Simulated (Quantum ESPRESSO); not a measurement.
**RbCl (Fm-3m): from Born charge to LO-TO splitting**

Aim: work out the LO frequency and the static dielectric constant of RbCl (Fm-3m) from one linear-response run, then check them.

Main program and level: Quantum ESPRESSO 7.5; DFT LDA, scalar-relativistic, plane waves, PseudoDojo norm-conserving pseudopotentials.

The database entry behind the starting cell differs from later determinations by our own check (about 0.5 % short), so it need not match the best structure at ambient conditions.

### 1. The relaxed structure

Symmetry: Fm-3m, No. 225, cubic system. The conventional cell has a = 6.378 Å, b = 6.378 Å, c = 6.378 Å, α = 90.00°, β = 90.00°, γ = 90.00°. Rb has 6 Cl at 3.19 Å nearest. Cl has 6 Rb at 3.19 Å nearest. Farther neighbours and most contacts between anions are not listed.

This is the cell after its relaxation at this level of theory, not the database cell from which that began.

### 2. What the response run gave

A linear-response run on the relaxed cell, with the response to an electric field; only its zone-centre results are used. Cutoff 56 Ry, k mesh 6×6×6.

Log:

```text
[banners, grids, parts of the stress and lines that vanish by symmetry left out]
Program PHONON v.7.5
     Reading xml data from directory:

[...]
Exchange-correlation= PW
                           (   1   4   0   0   0   0   0)
[...]
kinetic-energy cut-off    =      56.0000  Ry
     charge density cut-off    =     224.0000  Ry
     convergence threshold     =      1.0E-18
[...]
Exchange-correlation= PW
                           (   1   4   0   0   0   0   0)
[...]
q = (   0.0000000   0.0000000   0.0000000 )
     49 Sym.Ops. (with q -> -q+G )
     G cutoff =  412.0832  (  24933 G-vectors)     FFT grid: ( 45, 45, 45)
     number of k points=    16
[...]
Mode symmetry, O_h (m-3m)  point group:
[...]
Dielectric constant
[...]
End of electric fields calculation
          Dielectric constant in cartesian axis
          (       2.521145125       0.000000000      -0.000000000 )
          (      -0.000000000       2.521145125      -0.000000000 )
          (      -0.000000000      -0.000000000       2.521145125 )
          Effective charges (d Force / dE) in cartesian axis without acoustic sum rule applied (asr)
           atom    1  Rb    Mean Z*:        1.15819
      Ex  (        1.15819        0.00000        0.00000 )
      Ey  (        0.00000        1.15819        0.00000 )
      Ez  (        0.00000        0.00000        1.15819 )
           atom    2  Cl    Mean Z*:       -1.15874
      Ex  (       -1.15874       -0.00000       -0.00000 )
      Ey  (       -0.00000       -1.15874       -0.00000 )
      Ez  (       -0.00000       -0.00000       -1.15874 )
          Effective charges Sum: Mean:       -0.00054
[...]
Effective charges (d Force / dE) in cartesian axis with asr applied:
           atom    1  Rb    Mean Z*:        1.15846
[...]
atom    2  Cl    Mean Z*:       -1.15846
[...]
Representation #   1 modes #   1   2   3
[...]
End of self-consistent calculation
     Convergence has been achieved
     Representation #   2 modes #   4   5   6
[...]
End of self-consistent calculation
     Convergence has been achieved
[...]
Dielectric constant in cartesian axis
          (       2.521145125       0.000000000      -0.000000000 )
          (      -0.000000000       2.521145125      -0.000000000 )
          (      -0.000000000      -0.000000000       2.521145125 )
          Effective charges (d Force / dE) in cartesian axis without acoustic sum rule applied (asr)
           atom    1  Rb    Mean Z*:        1.15819
      Ex  (        1.15819        0.00000        0.00000 )
      Ey  (        0.00000        1.15819        0.00000 )
      Ez  (        0.00000        0.00000        1.15819 )
           atom    2  Cl    Mean Z*:       -1.15874
      Ex  (       -1.15874       -0.00000       -0.00000 )
      Ey  (       -0.00000       -1.15874       -0.00000 )
      Ez  (       -0.00000       -0.00000       -1.15874 )
          Effective charges Sum: Mean:       -0.00054
[...]
Effective charges (d Force / dE) in cartesian axis with asr applied:
           atom    1  Rb    Mean Z*:        1.15846
[...]
atom    2  Cl    Mean Z*:       -1.15846
[...]
q = (    0.000000000   0.000000000   0.000000000 )
[...]
freq (    1) =      -0.014241 [THz] =      -0.475018 [cm-1]
     freq (    2) =      -0.014241 [THz] =      -0.475018 [cm-1]
     freq (    3) =      -0.014241 [THz] =      -0.475018 [cm-1]
     freq (    4) =       3.955052 [THz] =     131.926332 [cm-1]
     freq (    5) =       3.955052 [THz] =     131.926332 [cm-1]
     freq (    6) =       3.955052 [THz] =     131.926332 [cm-1]
[...]
Mode symmetry, O_h (m-3m)  point group:
     freq (   1-   3) =         -0.5  [cm-1]   --> T_1u G_15  G_4- I
     freq (   4-   6) =        131.9  [cm-1]   --> T_1u G_15  G_4- I

   JOB DONE.
```

| quantity | value |
| --- | --- |
| cell volume Ω (Å³) | 64.853 |
| mass of Rb (u) | 85.468 |
| mass of Cl (u) | 35.450 |
| Born charge of Rb, raw (e) | 1.158 |
| Born charge of Cl, raw (e) | -1.159 |
| ε∞ | 2.521 |
| ω(TO) after the sum rule (cm⁻¹) | 131.9 |

### 3. The calculation

The charges must sum to zero over the cell; taking off their mean, 0.000 e, leaves Z* = 1.158 e on Rb. In the polar mode Rb moves against Cl, so the reduced mass is μ = 85.47 × 35.45 / 120.92 = 25.057 u.

A longitudinal wave builds up a field that adds to the restoring force: ω(LO)² = ω(TO)² + 4π Z*² / (μ Ω ε∞), in Hartree atomic units. With μ = 45676 electron masses and Ω = 437.65 bohr³ the second term is 3.3462e-07 Ha², or 16118 cm⁻² (1 Ha = 219474.6 cm⁻¹).

So ω(LO) = √(17406 + 16118) = 183.1 cm⁻¹, and by the Lyddane-Sachs-Teller relation ε₀ = ε∞ (ω(LO)/ω(TO))² = 4.86.

### 4. Check against the program

The analysis program adds the same non-analytic term to the full matrix, here for q along (1 0 0).

Log:

```text
[banner, memory and clock lines left out]
Program DYNMAT v.7.5

     Reading Dynamical Matrix from file g.dyn
     ...Force constants read
     ...epsilon and Z* read

     Polarizability (A^3 units)
     multiply by 0.663549 for Clausius-Mossotti correction
         7.850443   -0.000000   -0.000000
         0.000000    7.850443   -0.000000
        -0.000000   -0.000000    7.850443

     IR activities are in (D/A)^2/amu units

# mode   [cm-1]    [THz]      IR
    1     -0.00   -0.0000    0.0000
    2     -0.00   -0.0000    0.0000
    3      0.00    0.0000    0.0000
    4    131.93    3.9551    1.2357
    5    131.93    3.9551    1.2357
    6    183.09    5.4890    1.2357
```

ε₀ comes from the program's run without a direction of q.

| quantity | by hand | program |
| --- | --- | --- |
| ω(LO) (cm⁻¹) | 183.1 | 183.1 |
| ε₀ | 4.86 | 4.86 |

### 5. Results

```
TO mode                    : 131.9 cm⁻¹
LO mode                    : 183.1 cm⁻¹
static dielectric constant : 4.856
```

In words: The LO mode of RbCl (Fm-3m) lies at 183 cm⁻¹, 51 cm⁻¹ above the TO mode; the formula meets the program within 0.1 cm⁻¹, as it must for a cubic crystal with one polar mode. ω(LO)² − ω(TO)² goes with Z*²/ε∞: an error of 5 % in ε∞ would move the LO mode by 2.1 cm⁻¹, and semilocal functionals tend to overestimate ε∞. These are harmonic values at zero temperature, at the volume of this functional, for the structure held cubic; stability elsewhere in the zone is no part of this calculation.

Measured cost of this study's runs, whether or not they are used above (LDA, RbCl, 2 atoms, k-mesh 6×6×6, cutoff 56 Ry), on shared hosts:

| program | run | hardware | runs | wall time |
| --- | --- | --- | --- | --- |
| Quantum ESPRESSO's pw.x | SCF | 4 MPI ranks of Arm Neoverse V1 | 1 | 4.4 s |
| Quantum ESPRESSO's ph.x | phonons by linear response | 4 MPI ranks of Arm Neoverse V1 | 1 | 69 s |
| Quantum ESPRESSO's dynmat.x | zone-centre modes, IR and Raman | 1 thread of Arm Neoverse V1 | 2 | 0.45 s each |

Each time is that of one step. Some steps read the files of earlier runs, which need not all be listed here.

[Host names and launcher messages were left out of these logs when they were recorded.]

[Logs are printed without paths, hosts, clocks, repeated set-up lines and the standing remarks that a program may print on its own settings, such as how far it seeks lower states.]

[Hosts, paths, dates, database ids (printed as entryN), source tags and the programs' standing remarks are cut or masked in the printed files.]
